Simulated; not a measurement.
# Se_Zn (−2) in a 54-atom cell of ZnSe (F-43m)

Wanted: the geometry of Se_Zn at charge −2 in ZnSe (F-43m), and the states that it brings. We take a cell of 54 host atoms with 1 Zn taken out and 1 Se put in.

Calculated with an electronic-structure code; plane-wave PAW DFT, r2SCAN and PBEsol; relaxation and single points of a defect supercell at fixed charge in a uniform background.

## Step 1: The structure

The cell holds 54 atoms: 26 Zn and 28 Se. Its edges and angles: a = 12.017 Å, b = 12.017 Å, c = 12.017 Å, α = 60.0°, β = 60.0°, γ = 60.0°. It derives from ZnSe (space group F-43m). Nearest the centre at fractional (0.333, 0.667, 0.667): Se35 at 0.00 Å, Se30 at 2.45 Å, Se34 at 2.45 Å, Se36 at 2.45 Å, Se18 at 2.45 Å, Zn53 at 4.01 Å, Zn51 at 4.01 Å, Zn47 at 4.01 Å. The cell carries charge −2.

Coordinates:

```xyz
54
Lattice="0.0000 8.4973 8.4973 8.4973 0.0000 8.4973 8.4973 8.4973 0.0000" Properties=species:S:1:pos:R:3 pbc="T T T"
Zn    0.0000    0.0000    0.0000
Se    1.4162    1.4162    1.4162
Zn    2.8324    2.8324    0.0000
Se    4.2487    4.2487    1.4162
Zn    5.6649    5.6649    0.0000
Se    7.0811    7.0811    1.4162
Zn    2.8324    0.0000    2.8324
Se    4.2487    1.4162    4.2487
Zn    5.6649    2.8324    2.8324
Se    7.0811    4.2487    4.2487
Zn    8.4973    5.6649    2.8324
Se    9.9135    7.0811    4.2487
Zn    5.6649    0.0000    5.6649
Se    7.0811    1.4162    7.0811
Zn    8.4973    2.8324    5.6649
Se    9.9135    4.2487    7.0811
Zn   11.3298    5.6649    5.6649
Se   12.7460    7.0811    7.0811
Zn    0.0000    2.8324    2.8324
Se    1.4162    4.2487    4.2487
Zn    2.8324    5.6649    2.8324
Se    4.2487    7.0811    4.2487
Zn    5.6649    8.4973    2.8324
Se    7.0811    9.9135    4.2487
Zn    2.8324    2.8324    5.6649
Se    4.2487    4.2487    7.0811
Zn    5.6649    5.6649    5.6649
Se    7.0811    7.0811    7.0811
Zn    8.4973    8.4973    5.6649
Se    9.9135    9.9135    7.0811
Zn    5.6649    2.8324    8.4973
Se    7.0811    4.2487    9.9135
Zn    8.4973    5.6649    8.4973
Se    9.9135    7.0811    9.9135
Se   11.3298    8.4973    8.4973
Se   12.7460    9.9135    9.9135
Zn    0.0000    5.6649    5.6649
Se    1.4162    7.0811    7.0811
Zn    2.8324    8.4973    5.6649
Se    4.2487    9.9135    7.0811
Zn    5.6649   11.3298    5.6649
Se    7.0811   12.7460    7.0811
Zn    2.8324    5.6649    8.4973
Se    4.2487    7.0811    9.9135
Zn    5.6649    8.4973    8.4973
Se    7.0811    9.9135    9.9135
Zn    8.4973   11.3298    8.4973
Se    9.9135   12.7460    9.9135
Zn    5.6649    5.6649   11.3298
Se    7.0811    7.0811   12.7460
Zn    8.4973    8.4973   11.3298
Se    9.9135    9.9135   12.7460
Zn   11.3298   11.3298   11.3298
Se   12.7460   12.7460   12.7460
```

The host's dielectric constants go in as inputs: 7.48 for the electrons alone, 10.54 with the ions, computed on the host (DFPT, PBEsol, on the r2SCAN cell), and a cell off the functional's own equilibrium shifts the ionic part.

The cell's shortest repeat is 12.0 Å.

## Step 2: Relaxing the atoms, r2SCAN

Random displacements of about 0.05 Å break the site symmetry at the start, so that the relaxation can reach a distorted minimum if there is one. Forces are taken at one point at (¼, ¼, ¼). The cell holds 2 electrons more than the neutral one, with a uniform background that keeps it neutral on the whole.

The input, qm2.relax/input.yaml:

```yaml
crystal:
  lattice:
    - [0.0, 2.8324425, 2.8324425]
    - [2.8324425, 0.0, 2.8324425]
    - [2.8324425, 2.8324425, 0.0]
  atoms:
    - { symbol: Zn, position: [0.0, 0.0, 0.0] }
    - { symbol: Se, position: [0.25, 0.25, 0.25] }
  supercell: [3, 3, 3]
  defects: [{ substitution: { at: 34, symbol: Se } }]
total_charge: -2
basis:
  ecutwfc: 500
  xc_grid: 2
hamiltonian:
  xc: r2scan
  pseudopotentials: { kind: paw, paw: { folder: soft_1 } }
kpoints:
  mp_grid: { grid: [1, 1, 1], shift: [0.25, 0.25, 0.25] }
scf:
  occupations: { method: fixed }
  max_iter: 80
output:
  forces: true
  charged_corrections: { epsilon: 7.48, static_epsilon: 10.54 }
relax:
  f_tol: 0.02
  max_steps: 80
  random_displacement: { amplitude: 0.05, seed: 5044 }
checkpoint:
  write: "../qm2.relax.run"
  compress: false
  write_wavefunctions: true
  write_every: 100000
```

Command:

```sh
dft run input.yaml --threads 32 --pin off --max-ram 56524MiB --backend cuda --events-out ev --progress --plain --runs-dir out --max-vram 78GiB
```

Numbers of over 12 decimals in the logs are rounded to 6 here.

The log of the run:

```text
[... repeated set-up lines and file paths are left out, and long positions are rounded to six places ...]
Engine: dft, aarch64-unknown-linux-gnu
Pseudopotentials: kind: paw
Pseudopotential: Zn, paw, valence charge 12, recommended cutoff 500 eV (meta_gga), soft_1/Zn.paw
Pseudopotential: Se, paw, valence charge 16, recommended cutoff 500 eV (meta_gga), soft_1/Se.paw
Functional definition: r2SCAN
  parameter k0 = 0.174
  parameter k1 = 0.065
  parameter a1 = 4.9479
  exchange = r2scan_x(k0 = k0, k1 = k1, a1 = a1)
  correlation = r2scan_c
[...]
Crystal: 54 atoms, lattice volume = 1227.092 Å³
Basis set: ecut = 500 eV, 30923 PW (Γ), exchange–correlation on 180×180×180 points (8 copies of the dense FFT grid, shifted against one another)
Bands: 458, of which v1, the nominal top of the filled ones, is band 381 counted from 1 (380 counted from 0)
Symmetry: 1 space group operations
k-points: 1
Non-local potential: Zn, projectors of the file, l = 0: 2, l = 1: 2, l = 2: 3, l = 3: 1
Non-local potential: Se, projectors of the file, l = 0: 2, l = 1: 2, l = 2: 3, l = 3: 1
PAW form: soft (Blöchl's): semilocal exchange-correlation on the pseudo side does not see the compensation charge
PAW frozen core: Zn, regenerated for the run's functional (the file was generated under x = pbe(κ = 0.804, μ = 0.219515), c = pbe(β = 0.066725))
PAW frozen core: Se, regenerated for the run's functional (the file was generated under x = pbe(κ = 0.804, μ = 0.219515), c = pbe(β = 0.066725))
PAW one-centre angular grid: Zn, 590 points (default); XC on 160 Gauss nodes
PAW one-centre angular grid: Se, 590 points (default); XC on 160 Gauss nodes
Initial density: superposition of atomic densities (chi_scale 0.1, normalization cell, long waves kept (reshape's long-wave potential 0.37 eV rms))
Initial wavefunctions: pseudopotential atomic-orbital guess
[...]
Functional: x = r2scan, c = r2scan; τ floored in thin density (d = 2e-4 eV/Å³)
SCF iter   1: F=—  HF=-239887.916317 eV  |F-HF|=—  |Δ(HF+E_count)|=         —  Δρ=6.84e-2  dr2=7.30e1  dr2_τ=2.47e-1  ethr=3.10e-3  ⟨swp⟩=4.0  Hψ=1525  notcnv=0  defer=71
preconditioner: auto → Resta (q_TF=auto, 2.520 Å⁻¹)  ε∞=4.4  [insulator: Δε(μ)=0.255 eV  Ē_g=12.641 eV  n_scr=330 (ndim 8)  ℏωp=23.3 eV  f_vac=0.057  ε∞_Penn≈4.4]
SCF iter   2: F=—  HF=-239876.298790 eV  |F-HF|=—  |Δ(HF+E_count)|=    1.16e1  Δρ=2.35e-2  dr2=7.77e0  dr2_τ=3.04e-1  ethr=3.10e-3  ⟨swp⟩=4.0  Hψ=898  notcnv=0  defer=75
[...]
SCF iter  15: F=-239874.563325 eV  HF=-239874.563332 eV  |F-HF|=6.93e-6  |Δ(HF+E_count)|=   1.52e-5  Δρ=1.75e-5  dr2=8.88e-6  dr2_τ=9.59e-8  ethr=1.31e-9  ⟨swp⟩=3.0  Hψ=1532  notcnv=0
SCF 1 converged in 15 iterations: F = -239874.563325 eV  dr2 = 8.88e-6
  greatest PAW one-centre occupation: 1.000 electrons in one spin orbital (limit 2), on the Se atom at site 34 (counted from 0), in its partial waves of l = 2
relax step   1: F+E_penalty+E_count = -239874.56332494 eV  Δ(F+E_penalty+E_count) = +0.000e0 eV  max|allowed force component| = 4.698e0 eV/Å  Δτ_max = 0.0000 Å  (15 SCF iters, dr2 threshold 1.00e-5 eV, accepted)
[... the SCF cycles and remarks between the steps are left out from here to the last step ...]
relax step   2: F+E_penalty+E_count = -239876.67431196 eV  Δ(F+E_penalty+E_count) = -2.111e0 eV  max|allowed force component| = 3.627e0 eV/Å  Δτ_max = 0.1947 Å  (8 SCF iters, dr2 threshold 1.00e-4 eV, accepted)
relax step   3: F+E_penalty+E_count = -239877.96104873 eV  Δ(F+E_penalty+E_count) = -1.287e0 eV  max|allowed force component| = 2.681e0 eV/Å  Δτ_max = 0.1971 Å  (9 SCF iters, dr2 threshold 1.00e-4 eV, accepted)
relax step   4: F+E_penalty+E_count = -239878.72824405 eV  Δ(F+E_penalty+E_count) = -7.672e-1 eV  max|allowed force component| = 1.950e0 eV/Å  Δτ_max = 0.1908 Å  (7 SCF iters, dr2 threshold 1.00e-4 eV, accepted)
relax step   5: F+E_penalty+E_count = -239879.22419313 eV  Δ(F+E_penalty+E_count) = -4.959e-1 eV  max|allowed force component| = 1.301e0 eV/Å  Δτ_max = 0.1941 Å  (7 SCF iters, dr2 threshold 1.00e-4 eV, accepted)
relax step   6: F+E_penalty+E_count = -239879.58041865 eV  Δ(F+E_penalty+E_count) = -3.562e-1 eV  max|allowed force component| = 7.483e-1 eV/Å  Δτ_max = 0.1950 Å  (7 SCF iters, dr2 threshold 1.00e-4 eV, accepted)
relax step   7: F+E_penalty+E_count = -239879.89091910 eV  Δ(F+E_penalty+E_count) = -3.105e-1 eV  max|allowed force component| = 3.079e-1 eV/Å  Δτ_max = 0.2000 Å  (7 SCF iters, dr2 threshold 1.00e-4 eV, accepted)
relax step   8: F+E_penalty+E_count = -239880.07394014 eV  Δ(F+E_penalty+E_count) = -1.830e-1 eV  max|allowed force component| = 2.511e-1 eV/Å  Δτ_max = 0.2000 Å  (8 SCF iters, dr2 threshold 1.60e-5 eV, accepted)
relax step   9: F+E_penalty+E_count = -239880.15258859 eV  Δ(F+E_penalty+E_count) = -7.865e-2 eV  max|allowed force component| = 1.614e-1 eV/Å  Δτ_max = 0.2000 Å  (8 SCF iters, dr2 threshold 1.07e-5 eV, accepted)
relax step  10: F+E_penalty+E_count = -239880.24762747 eV  Δ(F+E_penalty+E_count) = -9.504e-2 eV  max|allowed force component| = 2.066e-1 eV/Å  Δτ_max = 0.1953 Å  (8 SCF iters, dr2 threshold 1.08e-5 eV, accepted)
relax step  11: F+E_penalty+E_count = -239880.29704806 eV  Δ(F+E_penalty+E_count) = -4.942e-2 eV  max|allowed force component| = 3.868e-1 eV/Å  Δτ_max = 0.1953 Å  (7 SCF iters, dr2 threshold 1.76e-5 eV, accepted)
relax step  12: F+E_penalty+E_count = -239880.33784313 eV  Δ(F+E_penalty+E_count) = -4.080e-2 eV  max|allowed force component| = 7.931e-2 eV/Å  Δτ_max = 0.0908 Å  (6 SCF iters, dr2 threshold 1.00e-4 eV, accepted)
relax step  13: F+E_penalty+E_count = -239880.33899294 eV  Δ(F+E_penalty+E_count) = -1.150e-3 eV  max|allowed force component| = 9.244e-2 eV/Å  Δτ_max = 0.0552 Å  (8 SCF iters, accepted)
relax step  14: F+E_penalty+E_count = -239880.34197723 eV  Δ(F+E_penalty+E_count) = -2.984e-3 eV  max|allowed force component| = 2.557e-2 eV/Å  Δτ_max = 0.0276 Å  (7 SCF iters, dr2 threshold 5.34e-7 eV, accepted)
relax step  15: F+E_penalty+E_count = -239880.34206480 eV  Δ(F+E_penalty+E_count) = -8.757e-5 eV  max|allowed force component| = 2.130e-2 eV/Å  Δτ_max = 0.0116 Å  (8 SCF iters, accepted)
[...]
relax step  16: F+E_penalty+E_count = -239880.34235164 eV  Δ(F+E_penalty+E_count) = -2.868e-4 eV  max|allowed force component| = 6.468e-3 eV/Å  Δτ_max = 0.0073 Å  (7 SCF iters, accepted)
[...]
SCF converged after 2 iterations
[...]
--- Relaxed structure (16 steps of the walk, 16 accepted, 0 SCFs on fresh bases) ---
  F+E_penalty+E_count = -239880.34235164 eV   max|allowed force component| = 6.468e-3 eV/Å
  atoms:
    - { symbol: Zn, position: [-0.001727, 0.006639, -0.002790] }
    - { symbol: Se, position: [0.083330, 0.088385, 0.081131] }
    [... 15 atoms left out ...]
    - { symbol: Se, position: [0.093841, 0.750869, 0.746217] }
    [... 10 atoms left out ...]
    - { symbol: Zn, position: [0.334494, 0.358511, 0.659246] }
    - { symbol: Se, position: [0.429562, 0.303548, 0.835777] }
    [... 2 atoms left out ...]
    - { symbol: Zn, position: [0.337868, 0.671455, 0.324683] }
    - { symbol: Se, position: [0.420805, 0.747626, 0.411210] }
    - { symbol: Se, position: [0.416327, 0.526658, 0.641068] }
    - { symbol: Se, position: [0.407372, 0.750525, 0.743068] }
    [... 10 atoms left out ...]
    - { symbol: Zn, position: [0.646809, 0.359019, 0.659959] }
    [... 3 atoms left out ...]
    - { symbol: Zn, position: [0.666822, 0.671942, 0.325015] }
    [... 1 atom left out ...]
    - { symbol: Zn, position: [0.650646, 0.678515, 0.670360] }
    [... 1 atom left out ...]
```

The job ended after 15 s (1 × NVIDIA GB200 with 32 threads of Arm Neoverse V2, shared host; peak memory 2.2 GiB; 44 s of CPU time).

Step by step:

| step | energy less that of the first step (eV) | largest force component (eV/Å) |
| --- | --- | --- |
| 1 | 0.0000 | 4.6985 |
| 2 | -2.1110 | 3.6272 |
| 3 | -3.3977 | 2.6812 |
| 4 | -4.1649 | 1.9497 |
| 5 | -4.6609 | 1.3006 |
| 6 | -5.0171 | 0.7483 |
| 7 | -5.3276 | 0.3079 |
| 8 | -5.5106 | 0.2511 |
| 9 | -5.5893 | 0.1614 |
| 10 | -5.6843 | 0.2066 |
| 11 | -5.7337 | 0.3868 |
| 12 | -5.7745 | 0.0793 |
| 13 | -5.7757 | 0.0924 |
| 14 | -5.7787 | 0.0256 |
| 15 | -5.7787 | 0.0213 |
| 16 | -5.7790 | 0.0065 |

The atoms that moved most (Å, from the sites as typed, ahead of the random displacement, the mean shift of all atoms taken out):

| atom | dx | dy | dz | length |
| --- | --- | --- | --- | --- |
| Se35 | -1.411 | 0.490 | -0.484 | 1.570 |
| Se30 | -0.237 | 0.840 | -0.851 | 1.219 |
| Zn25 | 0.378 | 0.216 | -0.202 | 0.480 |
| Zn47 | 0.157 | -0.224 | 0.050 | 0.278 |
| Zn29 | 0.147 | -0.051 | 0.224 | 0.273 |
| Se20 | 0.051 | 0.126 | -0.137 | 0.193 |
| Zn31 | -0.005 | -0.127 | 0.119 | 0.175 |
| Zn53 | 0.128 | -0.103 | -0.035 | 0.168 |

The largest force component ends at 0.0065 eV/Å, within the tolerance of 0.02 eV/Å. The energy fell by 5.78 eV, counted from the randomly displaced start.

Neighbours of Se35 at the end:

| atom | distance (Å) |
| --- | --- |
| Se30 | 2.522 |
| Zn47 | 2.524 |
| Zn29 | 2.536 |
| Se34 | 2.710 |
| Se36 | 3.410 |
| Se18 | 3.456 |
| Se46 | 3.594 |
| Se28 | 3.608 |

Among the bonds that opened: Se18–Se35 2.45 to 3.46 Å; Se36–Se35 2.45 to 3.41 Å.

## Step 3: Single point on the relaxed structure

Defect states can disperse in a cell of this size, so the energy is taken again at a 2×2×2 shifted mesh, on the relaxed structure. This run also reports how far each state near the gap is spread.

The sampling is now a 2×2×2 shifted mesh.

The input, qm2.point/input.yaml:

```yaml
crystal:
  checkpoint: "../qm2.relax.run"
  host: checkpoint
total_charge: -2
basis:
  ecutwfc: 500
  xc_grid: 2
hamiltonian:
  xc: r2scan
  pseudopotentials: { kind: paw, paw: { folder: soft_1 } }
kpoints:
  mp_grid: { grid: [2, 2, 2], shift: [0.5, 0.5, 0.5] }
scf:
  occupations: { method: fermi_dirac, width: 0.01 }
  max_iter: 80
output:
  forces: true
  eigenvalues: true
  charged_corrections:
    epsilon: 7.48
    static_epsilon: 10.54
    defect_position: [0.333333, 0.666667, 0.666667]
  eigenstates: { localisation: true }
  populations: true
  band_densities: [{ bands: [v1, v1] }, { bands: [c1, c1] }]
  write_density: true
  write_potential: true
  volumetric_format: npy
  elf: true
checkpoint:
  read: "../qm2.relax.run"
  write: "../qm2.point.run"
  compress: false
  write_wavefunctions: false
  write_every: 100000
```

The log of the run:

```text
crystal.checkpoint: the structure is that of <dir>, a `relax` run, at its step 16: its result, under r2scan at a charge of -2 e; 54 atoms read, 0 with a starting moment; crystal.structure_sha256 for t [...]
[...]
Crystal: 54 atoms, lattice volume = 1227.092 Å³
Basis set: ecut = 500 eV, 30923 PW (Γ), exchange–correlation on 180×180×180 points (8 copies of the dense FFT grid, shifted against one another)
Bands: 458, of which v1, the nominal top of the filled ones, is band 381 counted from 1 (380 counted from 0)
[...]
SCF iter   2: F=—  HF=-239882.667170 eV  |F-HF|=—  |Δ(HF+E_count)|=   7.10e-3  Δρ=1.29e-3  dr2=2.44e-2  dr2_τ=1.88e-4  ethr=1.04e-5  ⟨swp⟩=3.2  Hψ=2510  notcnv=0
[...]
SCF iter   7: F=—  HF=-239882.665920 eV  |F-HF|=—  |Δ(HF+E_count)|=   4.58e-6  Δρ=1.05e-5  dr2=1.07e-6  dr2_τ=1.80e-8  ethr=1.29e-9  ⟨swp⟩=2.0  Hψ=3356  notcnv=0
SCF iter   8: F=—  HF=-239882.665920 eV  |F-HF|=—  |Δ(HF+E_count)|=   2.13e-7  Δρ=3.12e-6  dr2=1.30e-7  dr2_τ=5.02e-9  ethr=1.41e-10  ⟨swp⟩=2.0  Hψ=3356  notcnv=0
[...]
SCF 1 converged in 9 iterations: F = -239882.665920 eV  dr2 = 2.60e-8
[...]
SCF converged after 9 iterations
[...]
--- Löwdin populations: 54 sites ---
[...]
spilling = 0.006720 (of n_electrons = 762.000000)
--- Band densities, each state counted as filled ---
[...]
```

The job ended after 5.9 s (1 × NVIDIA GB200 with 32 threads; peak memory 2.6 GiB; 53 s of CPU time).

Under r2SCAN at a 2×2×2 shifted mesh the largest force component on this structure is 0.44 eV/Å, so it isn't at rest in these settings.

From eigenstates.tsv, first k-point; energies on the run's zero. The participation number counts the atoms that a state is spread over, of 54; bands count from 0.

| spin | band | energy (eV) | occupation | participation | largest share on | share |
| --- | --- | --- | --- | --- | --- | --- |
| both | 375 | 5.897 | 2.00 | 22.5 | Se36 | 0.13 |
| both | 376 | 6.005 | 2.00 | 25.2 | Se36 | 0.12 |
| both | 377 | 6.180 | 2.00 | 37.4 | Se36 | 0.06 |
| both | 378 | 6.369 | 2.00 | 16.1 | Se18 | 0.14 |
| both | 379 | 6.574 | 2.00 | 5.9 | Se35 | 0.34 |
| both | 380 | 6.875 | 2.00 | 5.7 | Se35 | 0.36 |
| both | 381 | 8.707 | 0.00 | 50.0 | Zn43 | 0.03 |
| both | 382 | 9.384 | 0.00 | 42.9 | Zn43 | 0.04 |
| both | 383 | 9.593 | 0.00 | 31.8 | Zn37 | 0.09 |
| both | 384 | 9.701 | 0.00 | 37.6 | Zn21 | 0.05 |
| both | 385 | 9.764 | 0.00 | 41.6 | Zn47 | 0.06 |

Under r2SCAN at the first k-point of a 2×2×2 shifted mesh, the highest filled state is spread over 6 of 54 atoms, and the lowest empty one, 1.83 eV above it, is spread over 50 of 54 atoms.

## Step 4: Single point, PBEsol

PBEsol on the same structure is run to see how far the result rests on the functional, though not on the errors that semilocal functionals share.

The input, qm2.pbesol/input.yaml:

```yaml
crystal:
  checkpoint: "../qm2.relax.run"
  host: checkpoint
total_charge: -2
basis:
  ecutwfc: 420
  xc_grid: 2
hamiltonian:
  xc: pbesol
  pseudopotentials: { kind: paw, paw: { folder: soft_1 }, xc_functional: pbe }
kpoints:
  mp_grid: { grid: [2, 2, 2], shift: [0.5, 0.5, 0.5] }
scf:
  occupations: { method: fermi_dirac, width: 0.01 }
  max_iter: 80
output:
  forces: true
  eigenvalues: true
  charged_corrections:
    epsilon: 7.48
    static_epsilon: 10.54
    defect_position: [0.333333, 0.666667, 0.666667]
checkpoint:
  write: "../qm2.pbesol.run"
  compress: false
  write_wavefunctions: false
  write_every: 100000
```

The log of the run:

```text
[...]
Crystal: 54 atoms, lattice volume = 1227.092 Å³
Basis set: ecut = 420 eV, 23973 PW (Γ), exchange–correlation on 162×162×162 points (8 copies of the dense FFT grid, shifted against one another)
Bands: 458, of which v1, the nominal top of the filled ones, is band 381 counted from 1 (380 counted from 0)
[...]
SCF iter   2: F=—  HF=-237201.453812 eV  |F-HF|=—  |Δ(HF+E_count)|=    8.13e0  Δρ=1.95e-2  dr2=3.54e0  ethr=3.10e-3  ⟨swp⟩=2.5  Hψ=2986  notcnv=0  defer=286
[...]
automatic band count: iteration 3 solves 441 bands in place of 458: the levels show a gap, and the empty bands left out lie too high to hold charge; the band table lists the bands solved (type scf.n_e [...]
[...]
SCF iter   8: F=—  HF=-237199.651163 eV  |F-HF|=—  |Δ(HF+E_count)|=   1.64e-3  Δρ=2.09e-4  dr2=3.38e-4  ethr=1.07e-7  ⟨swp⟩=2.0  Hψ=2590  notcnv=0  defer=218
[...]
SCF iter  11: F=—  HF=-237199.652195 eV  |F-HF|=—  |Δ(HF+E_count)|=   1.93e-6  Δρ=7.25e-6  dr2=5.07e-7  ethr=5.18e-10  ⟨swp⟩=3.0  Hψ=2695  notcnv=0  defer=218
[...]
SCF 1 converged in 13 iterations: F = -237199.652196 eV  dr2 = 4.25e-8
[...]
SCF converged after 13 iterations
[...]
```

Elapsed: 3.8 s, on 1 × NVIDIA GB200 with 32 threads; peak memory 1.4 GiB; 11 s of CPU time.

Under PBEsol at a 2×2×2 shifted mesh the largest force component on this structure is 0.30 eV/Å, so it isn't at rest in these settings. Filled and empty levels lie 1.08 eV apart.

From the caveats of place-levels on the r2SCAN run of this state at a 2×2×2 shifted mesh, each cut to its opening words:

- charge −2: it parts from the run at its places by a charge that spreads by about 2.5 Å along one vector (1.7 Å or more is wide), by its potential at epsilon 7.48, taken [...]
- charge −2: its alignment with the host at atomic sites is doubtful: the mean over the far sites moves by +0.1529 eV from their farther parts to their nearer, more than [...]

## Step 5: Outcome

| Item | Value |
| --- | --- |
| charge | −2 |
| total moment | none, the run has no spin polarisation |
| energy gained in the first finished relaxation of this state as set up | 5.78 eV, from the randomly displaced start |
| largest displacement from the ideal sites (r2SCAN) | 1.57 Å |
| neighbours of Se35 (r2SCAN) | Se 2.52, Zn 2.52, Zn 2.54, Se 2.71, Se 3.41, Se 3.46 Å |
| move of Se35 off its site | 1.57 Å |
| highest filled state at the first k-point | spread over 6 of 54 atoms |
| lowest empty state at the first k-point | 1.83 eV above it, spread over 50 of 54 atoms |

In words: At charge −2 the cell relaxes by 5.78 eV from its start (a figure that depends in part on that start) in its first finished relaxation; after the last one (r2SCAN) atoms stand up to 1.57 Å from the ideal sites; at the first k-point the highest filled state is spread over 6 of 54 atoms and the lowest empty one lies 1.83 eV above it. place-levels (r2SCAN) holds charge −2 at 0 μB, and puts (−1/−2) at 1.57 eV above the valence top, with a gap of 1.86 eV. The energy fell by 5.779 eV from the randomly displaced start; against the sites as typed, Se35 ends farthest off, by 1.57 Å, once the mean shift is taken out. Se35 ends 1.57 Å from where it was put, so the defect's name tells the start alone. Under r2SCAN at a 2×2×2 shifted mesh the largest force component on this structure is 0.44 eV/Å, so it isn't at rest in these settings. Against a neutral run at the same places, place-levels reads the difference in charge as wide (2.46 Å where it is widest against the cell, wide from 1.70 Å); the carrier so read can be that of either run. Limits: r2SCAN makes the gap too small and tends to spread out bound carriers; force components of up to 0.44 eV/Å remain in a run at the final settings.

[Logs are printed without paths, hosts, clocks, repeated set-up lines and the standing remarks that a program may print on its own settings, such as how far it seeks lower states.]

[Hosts, paths, dates, database ids (printed as entryN), source tags and the programs' standing remarks are cut or masked in the printed files.]

[A defect's name tells the site on which it was built; relaxed atoms can leave that site.]

[For some hosts the program warned that the k-mesh of the response run may be too coarse for force constants and the static dielectric constant; such warnings are not shown here.]
